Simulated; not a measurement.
# In2O3 (R-3c): V_O-V_In, q = −2, part 2 of 2

Aim: the structure, spin and electronic states of V_O-V_In in In2O3 (R-3c) with charge −2. The model is a cell of 80 host atoms with 1 O and 1 In taken out.

Plane-wave PAW DFT, r2SCAN; relaxation and single points of a defect supercell at fixed charge in a uniform background.

So far: The structure; Relaxation, r2SCAN.

## Step 3: Single point

Level of this step: plane-wave PAW DFT, r2SCAN; single point of a charged defect supercell on the structure relaxed with r2SCAN; PAW set soft_1.

Defect states can disperse in a cell of this size, so the energy is taken again at a 2×2×2 shifted mesh, on the relaxed structure. This run also reports how far each state near the gap is spread, and the spin density at the nuclei.

The sampling is now a 2×2×2 shifted mesh.

qm2_M1.point/input.yaml reads:

```yaml
crystal:
  checkpoint: "../qm2_M1.relax.run"
  host: checkpoint
total_charge: -2
basis:
  ecutwfc: 500
  xc_grid: 2
hamiltonian:
  xc: r2scan
  pseudopotentials: { kind: paw, paw: { folder: soft_1 } }
kpoints:
  mp_grid: { grid: [2, 2, 2], shift: [0.5, 0.5, 0.5] }
magnetization:
  spin_polarized: true
  initial_magnetization: 1
  spin_locking: { lock_magnetization: hard }
scf:
  occupations: { method: fermi_dirac, width: 0.01 }
  max_iter: 100
output:
  forces: true
  eigenvalues: true
  charged_corrections:
    epsilon: [5.22, 5.22, 4.98]
    static_epsilon: [12.14, 12.14, 15.15]
    defect_position: [0.600914, 0.276766, 0.702619]
  eigenstates: { localisation: true }
  populations: true
  efg: {}
  band_densities: [{ bands: [v1, v1] }, { bands: [c1, c1] }]
  write_density: true
  write_potential: true
  volumetric_format: npy
checkpoint:
  read: "../qm2_M1.relax.run"
  write: "../qm2_M1.point.run"
  compress: false
  write_wavefunctions: false
  write_every: 100000
```

Started as:

```sh
$ dft run input.yaml --threads 9 --pin off --max-ram 37683MiB --backend cuda --events-out ev --progress --plain --runs-dir out
```

Numbers of over 12 decimals in the logs are rounded to 6 here.

What it wrote:

```text
[...]
crystal.checkpoint: the structure is that of <dir>, a `relax` run, at its step 5: its result, under r2scan at a charge of -2 e; 78 atoms read, 0 with a starting moment; crystal.structure_sha256 for this input is
In: output.efg is read without spin–orbit coupling, which moves field gradients at and beside such atoms by some per cent and up to a factor of two; PAW files take it under magnetization.noncollinear and magnetization.spin_orbit
[...]
GPU FFT provider: cuFFT
GPU libraries: cuBLAS 13.8.2, cuFFT 12.4.0, cuSOLVER 12.3.4
Crystal: 78 atoms, lattice volume = 1020.616 Å³
Basis set: ecut = 500 eV, 25859 PW (Γ), exchange–correlation on 180×180×180 points (8 copies of the dense FFT grid, shifted against one another)
Bands: 422, of which v1, the nominal top of the filled ones, is band 344 counted from 1 (343 counted from 0)
Symmetry: 1 space group operations
[...]
k-points: 4 of 8 (time reversal used)
[...]
Stability of the state it starts from, as read at its close in the collinear treatment: not read, because the mixer in use, unlike msr1, does not test its closes by its own steps (another_mixer); its run was given moments
Starting moments: Σ|m| = 1 μB on 78 of 78 sites; this step starts from the density that it was given
[...]
GPU buffer pool allocated for 729000 grid points (all kernels)
[...]
SCF iter  14: F=-200687.274727 eV  HF=-200687.274727 eV  |F-HF|=2.56e-9  |Δ(HF+E_count)|=   4.86e-9  Δρ=5.10e-7 (↑5.10e-7 ↓5.02e-7)  dr2=9.90e-9  dr2_τ=1.04e-10  dr2_m=1.48e-10  M=1.000 μB ∫|m|=1.066 μB  ethr=4.16e-12  ⟨swp⟩=8.2  Hψ=18747  notcnv=0
SCF 1 converged in 14 iterations: F = -200687.274727 eV  dr2 = 9.90e-9
[...]
this state was not tested for a lower state beside it, because the mixer in use, unlike msr1, does not test its closes by its own steps (another_mixer; see scf.mixing.algorithm and scf.lower_state_search)
SCF converged after 14 iterations
Magnetization: 1.0000 μB (344.0000 up, 343.0000 down)
Absolute magnetization: 1.0616 μB (∫|ρ↑−ρ↓|, with the PAW one-centre terms)
[...]
Per-site moments (μB) at R_I (Å): [(0.00142826, 0.864131), (0.00114607, 0.841826), (0.00236472, 0.867096), [... 75 left out ...]
Free energy (F): -200687.274727 eV
[...]
Internal energy: -200687.274727 eV  (E = F + TS)
E sigma→0 (E₀):  -200687.274727 eV
Fermi energy:    10.518148 (↑ 11.162786, ↓ 9.404269) eV
[...]
--- Forces (eV/Å), atoms counted from 1 ---
  atom   1  In    -0.01224326     0.02760983    -0.01816647
  atom   2  In    -0.00308421    -0.05854887     0.11359248
  [... 3 atoms left out ...]
  atom   6  O      0.02905468    -0.21097121    -0.02493525
  [... 4 atoms left out ...]
  atom  11  In     0.04508882     0.22108973     0.25508129
  atom  12  In     0.05707711     0.33693513    -0.22086355
  [... 5 atoms left out ...]
  atom  18  O      0.08811691    -0.03137011    -0.09325893
  [... 31 atoms left out ...]
  atom  50  O      0.06330978     0.02013434    -0.08261406
  [... 3 atoms left out ...]
  atom  54  O      0.07079922     0.03130546    -0.01123963
  atom  55  O      0.07047167    -0.00660312    -0.01118376
  [... 1 atom left out ...]
  atom  57  O      0.13530740     0.08474764     0.22794104
  atom  58  O      0.15422267    -0.11451480     0.13476280
  [... 13 atoms left out ...]
  atom  72  In     0.18826452    -0.53425234    -0.32948633
  [... 6 atoms left out ...]
  max |Σ_I F_I| component: 5.89e-4 eV/Å
--- PAW observables at the nuclei: V_zz in 10²¹ V/m², potentials from the cell's mean, atoms counted from 1 ---
  [... 10 lines on atoms farther from the defect left out ...]
  atom   6  O  V_zz =    -4.081414   η = 0.3355   by run symmetry: allowed
            electrostatic potential = -626.738515 V   contact ρ = 2157.040260 e/Å³   contact ρ_s (e/Å³): all electrons +0.533228, valence +0.533630
  [... 8 lines on atoms farther from the defect left out ...]
  atom  11  In V_zz =   +11.723791   η = 0.5977   by run symmetry: allowed
[...]
atom  12  In V_zz =    +9.846139   η = 0.3257   by run symmetry: allowed
[...]
atom  18  O  V_zz =    -8.241929   η = 0.6870   by run symmetry: allowed
[...]
atom  50  O  V_zz =    -7.452021   η = 0.4552   by run symmetry: allowed
[...]
atom  54  O  V_zz =    -6.746408   η = 0.7619   by run symmetry: allowed
[...]
atom  55  O  V_zz =    -6.625614   η = 0.7592   by run symmetry: allowed
[...]
atom  57  O  V_zz =    -3.713757   η = 0.7002   by run symmetry: allowed
[...]
atom  58  O  V_zz =    -4.813811   η = 0.8054   by run symmetry: allowed
[...]
atom  72  In V_zz =   +12.315871   η = 0.3851   by run symmetry: allowed
[...]
F Makov-Payne    = n/a  (the rows are of the electrons' constant alone; dft place-levels tells what screens the charge)
[...]
--- Band table (eV; the first three rows and the last of 8) ---
[...]
[... further k-points left out ...]
--- Löwdin populations: 78 sites ---
  site symbol       q [e]    m [muB]
     0     In     11.7712     0.0098
     1     In     11.7678     0.0080
  [... 3 atoms left out ...]
     5      O      6.7871     0.0178
  [... 4 atoms left out ...]
    10     In     11.7937     0.0566
    11     In     11.8165     0.0672
  [... 5 atoms left out ...]
    17      O      6.7992     0.0115
  [... 31 atoms left out ...]
    49      O      6.8074     0.0076
  [... 3 atoms left out ...]
    53      O      6.8075     0.0087
    54      O      6.8082     0.0079
  [... 1 atom left out ...]
    56      O      6.7879     0.0213
    57      O      6.7923     0.0180
  [... 13 atoms left out ...]
    71     In     11.8675     0.1738
  [... 6 atoms left out ...]
  spilling = 0.003822 (of n_electrons = 687.000000)
--- Band densities, each state counted as filled ---
  window                                       electrons  max residual (eV)  cut levels
  bands: [v1, v1]                    1.000000 + 1.000000             4.1e-4           0
  bands: [c1, c1]                    1.000000 + 1.000000             4.9e-4           0
```

Run time: 33 s. Hardware: 1 × NVIDIA H100 80GB HBM3 with 9 threads of AMD EPYC 7R13 (Zen 3), shared host; peak memory 3.3 GiB; 2.3 min of CPU time.

Under r2SCAN at a 2×2×2 shifted mesh the largest force component on this structure is 0.53 eV/Å, so it isn't at rest in these settings.

States next to the filling edge at the first k-point, on the run's own zero (eigenstates.tsv). The participation number counts the atoms that a state is spread over, of 78; bands count from 0.

```
spin  band  energy (eV)  occupation  participation  largest share on  share
down   337        8.174        1.00           18.2               O54   0.14
down   338        8.212        1.00           13.4               O50   0.17
down   339        8.250        1.00            9.0               O18   0.27
down   340        8.275        1.00            9.6               O77   0.19
down   341        8.353        1.00            7.5               O55   0.23
down   342        8.598        1.00            4.2               O54   0.34
down   343       10.208        0.00           70.1              In72   0.04
down   344       11.868        0.00           37.5              In72   0.11
down   345       12.580        0.00           27.3              In72   0.15
down   346       13.092        0.00           30.7              In72   0.10
down   347       13.400        0.00           55.4              In23   0.04
  up   338        8.198        1.00           13.1               O50   0.17
  up   339        8.236        1.00            9.1               O18   0.27
  up   340        8.261        1.00            9.7               O77   0.18
  up   341        8.338        1.00            7.5               O55   0.22
  up   342        8.580        1.00            4.2               O54   0.34
  up   343       10.076        1.00           55.1              In72   0.07
  up   344       11.538        0.00           19.5              In72   0.18
  up   345       12.345        0.00           51.9              In72   0.08
  up   346       12.981        0.00           26.5              In72   0.10
  up   347       13.376        0.00           55.8              In23   0.04
  up   348       13.441        0.00           56.3               In3   0.04
```

Valence electrons by atom (Löwdin), nearest atoms first, with the excess over far atoms of the same element, which can also hold differences between inequivalent host sites (the log counts sites from 0):

```
atom  distance from the centre (Å)  electrons  excess
 O18                          2.54      6.799   0.002
 O50                          2.58      6.807   0.010
In11                          2.65     11.794   0.024
 O54                          2.73      6.808   0.011
 O55                          2.75      6.808   0.011
In72                          2.92     11.867   0.098
  O6                          3.04      6.787  -0.010
In12                          3.21     11.816   0.047
```

The atoms' spheres hold 0.46 of the 1 μB, none over 0.03 μB.

Contact couplings A = (2/3) μ0 ge μB gN μN ρs / (2S h), for each element's most abundant magnetic isotope:

```csv
atom,isotope,distance from the centre (Å),contact spin density (e/Å³),A (MHz)
In72,115In,2.92,12.5,1817.9
In12,115In,3.21,5.76,841.6
In11,115In,2.65,3.95,576.0
In31,115In,5.87,2.73,398.7
In71,115In,5.14,2.00,292.3
In24,115In,5.62,1.85,270.2
In33,115In,4.55,1.75,255.2
In51,115In,3.85,1.66,242.1
In34,115In,5.74,1.65,240.5
In3,115In,5.05,1.49,217.3
```

Spin density in the ac plane at fractional y = 0.277, through the centre, with atoms of In and O within 0.45 Å of it.

Values in units of 1e-2 e/Å³, 13 rows by 16 columns, each cell a mean:
```
0.0 0.2 0.5 0.0 0.1 0.4 1.1 0.0 0.1 1.5 1.5 0.1 0.1 0.1 0.1 0.0
0.0 0.0 0.0 0.0 0.0 0.1 0.2 0.2 0.3 0.1 0.1 0.0 0.1 0.0 0.0 0.0
0.0 0.0 0.0 0.0 0.0 0.1 0.4 0.7 0.6 0.4 0.2 0.1 0.1 0.1 0.1 0.1
0.0 0.0 0.0 0.0 0.1 0.1 0.2 0.4 0.4 0.4 0.3 0.1 0.1 0.1 0.1 0.0
0.0 0.0 0.1 0.1 0.0 0.0 0.0 0.1 0.1 0.1 0.1 0.1 0.0 0.0 0.0 0.0
0.0 0.0 0.0 0.0 0.0 0.1 0.0 0.0 0.0 0.1 0.0 0.0 0.0 0.1 0.0 0.0
0.0 0.3 0.5 0.0 0.0 0.1 0.1 0.0 0.0 0.7 0.5 0.0 0.0 0.3 0.5 0.0
0.0 0.0 0.2 0.0 0.0 0.0 0.0 0.0 0.0 0.1 0.2 0.0 0.0 0.0 0.1 0.0
0.0 0.0 0.0 0.0 0.1 0.0 0.0 0.0 0.0 0.0 0.0 0.0 0.0 0.0 0.0 0.0
0.0 0.0 0.0 0.0 0.1 0.1 0.1 0.0 0.0 0.0 0.0 0.0 0.0 0.1 0.1 0.0
0.0 0.0 0.1 0.1 0.1 0.0 0.0 0.0 0.0 0.0 0.1 0.1 0.0 0.0 0.0 0.0
0.0 0.0 0.1 0.1 0.1 0.0 0.0 0.0 0.0 0.1 0.1 0.1 0.0 0.0 0.0 0.0
0.0 0.2 0.2 0.1 0.0 0.7 0.5 0.1 0.0 0.3 0.1 0.1 0.0 0.3 0.1 0.0
```
Columns run along a (11.6 Å), rows up along c (11.6 Å). Atoms in or near the plane, at fractional coordinates: In at (0.32, 0.33), O at (0.38, 0.02), O at (0.13, 0.48), In at (0.32, 0.83), O at (0.12, 0.98), In at (0.82, 0.34), O at (0.87, 0.02), O at (0.62, 0.47), In at (0.82, 0.82), O at (0.89, 0.51), O at (0.63, 0.97).

Valence density in the ac plane at fractional y = 0.277, through the centre, with atoms of In and O within 0.45 Å of it. It is the smooth field of the valence electrons, not physical close to the nuclei.

Ten steps, logarithmic in the rise over the least value, from '0' (0.0 e/Å³) to '9' (7.2 e/Å³), each cell a mean:
```
246998632346775323589974223577542
123677644444554322257875444444432
111234445887532211123454467764221
221111225899852100001122358997422
333210012589863100000000136898532
344421000246653200000000012466432
234432100012232110000000000123322
123444211000111100000000000001111
112344322111100000000000001110011
123333332333211111211000123332111
245653223466532123454210124665321
247887422367764224688642124688642
236899642346764323589974223578753
223578654554444222358875456555543
111234445787532211124554478975332
211111224799863222111122368997422
333210011478874233321001135787532
344321000135553233443100012344322
234432100011222223444321000112221
123454210000111112244432100001111
112345421111001111134443211110001
123333332333211111223333233331111
345653222456532123455322245664311
357986322368864223688742235787532
```
Columns run along a (11.6 Å), rows up along c (11.6 Å). Atoms in or near the plane, at fractional coordinates: In at (0.32, 0.33), O at (0.38, 0.02), O at (0.13, 0.48), In at (0.32, 0.83), O at (0.12, 0.98), In at (0.82, 0.34), O at (0.87, 0.02), O at (0.62, 0.47), In at (0.82, 0.82), O at (0.89, 0.51), O at (0.63, 0.97).

Electrostatic potential energy in the ac plane at fractional y = 0.277, through the centre, with atoms of In and O within 0.45 Å of it. With pseudopotentials it is smooth inside the atoms' cores, unlike the true potential.

Values in eV, 13 rows by 16 columns, each cell a mean:
```
 10  -7 -21   5   3   0  -3  10  10  -8 -22   5   5   2   1  11
 13  13  11   6 -20 -21   1  12  13  13   9   8 -15 -20  -1  12
 12  13  14  12  -4 -22 -16   8  13  14  15  13   0 -20 -18   7
 10   6   7  12  12   7   4  10  14  15  15  15  14   8   4   9
 12   5  -6   5  13  14  13  14  15  16  16  16  16  15  13  13
 13   6   6   6  11   5  11  12  14  12  15  16  15   6  10  12
 10 -16 -18   8  10  -6  -4  10   9 -19 -10  11  11  -7 -15   9
 12   9  -5   4 -10  -8   7  12  12   6  -8   3 -15 -11   4  12
 14  14  14  11 -10 -26 -14  10  13  14  15  11 -11 -26 -13  10
 11  10  12  13  10  -4  -8   7  11  10  12  13  10  -1  -3   9
 11   1  -2   9  13  13  11  12  11   2  -1   9  14  14  12  13
 13   8  -3   3  12  13  13  13  13   9  -1   4  12  13  13  13
  9 -11   0   9  10  -9   1  10  10  -7   2  10  10 -12   2  11
```
Columns run along a (11.6 Å; values clipped at the 3rd and 97th percentile), rows up along c (11.6 Å). Atoms in or near the plane, at fractional coordinates: In at (0.32, 0.33), O at (0.38, 0.02), O at (0.13, 0.48), In at (0.32, 0.83), O at (0.12, 0.98), In at (0.82, 0.34), O at (0.87, 0.02), O at (0.62, 0.47), In at (0.82, 0.82), O at (0.89, 0.51), O at (0.63, 0.97).

From the caveats of place-levels on the r2SCAN run of this state at a 2×2×2 shifted mesh, each cut to its opening words:

- charge −2 (1 μB): it parts from the run at its places by a charge that spreads by about 2.5 Å along one vector (1.6 Å or more is wide), by its potential at epsilon [5.22, 5.22, [...]
- charge −2 (1 μB): a band-filling correction moves a carrier to the host's band edge, which changes its energy by -1.245 eV
- charge −2 (1 μB): the host's ions (past the first shell or, of a walk that freed a part, those that it held) aren't shown at rest: they stand up to 0.233 Å off their sites, 0.35 [...]
- charge −2 (1 μB): its displacements don't fall off away from the defect: farther atoms stand 0.044 Å off the host's places
- charge −2 (1 μB): its moments are held at its close (magnetization.spin_locking), by a field of 0.310 eV a Bohr magneton, and its energy and levels are of the state that this [...]
- charge −2 (1 μB): flagged: stability check not made

## Step 4: Results

```yaml
charge: −2
total_moment: 1.00 μB, locked in the input
energy_gained_in_the_first_finished_relaxation_of_this_state_as_set_up: 3.34 eV, from the randomly displaced start
largest_displacement_from_the_ideal_sites: 0.24 Å
atoms_nearest_to_the_centre: O 2.54, O 2.58, In 2.65, O 2.73, O 2.75, In 2.92 Å
states_at_the_filling_edge: highest filled above lowest empty
```

In words: At charge −2 the cell relaxes by 3.34 eV from its start (a figure that depends in part on that start) in its first finished relaxation; after the last one (r2SCAN) atoms stand up to 0.24 Å from the ideal sites. place-levels (r2SCAN) holds charge −2 at 1 μB, and puts (−1/−2) at 1.85 eV (with band filling) above the valence top, with a gap of 1.80 eV. The energy fell by 3.340 eV from the randomly displaced start; against the sites as typed, O77 ends farthest off, by 0.24 Å, once the mean shift is taken out. Against a neutral run at the same places, place-levels reads the difference in charge as wide (2.50 Å where it is widest against the cell, wide from 1.57 Å); the carrier so read can be that of either run. Under r2SCAN at a 2×2×2 shifted mesh, the highest filled level lies above the lowest empty one, over k-points or spin channels, under a smearing of 0.01 eV. Under r2SCAN at a 2×2×2 shifted mesh, the place-levels run that reads this state adds a band-filling term of -1.24 eV, which it does where it finds carriers beyond a band edge of the host. Under r2SCAN the spin or a carrier reads as spread out; as far as it is, those hyperfine couplings shrink as the cell grows and aren't those of a centre alone. Keep in mind: r2SCAN makes the gap too small and tends to spread out bound carriers; spin–orbit coupling, which can matter with heavy atoms, is left out; force components of up to 0.53 eV/Å remain in a run at the final settings.

[Logs are printed without paths, hosts, clocks, repeated set-up lines and the standing remarks that a program may print on its own settings, such as how far it seeks lower states.]

[Hosts, paths, dates, database ids (printed as entryN), source tags and the programs' standing remarks are cut or masked in the printed files.]

[A defect's name tells the site on which it was built; relaxed atoms can leave that site.]

[For some hosts the program warned that the k-mesh of the response run may be too coarse for force constants and the static dielectric constant; such warnings are not shown here.]
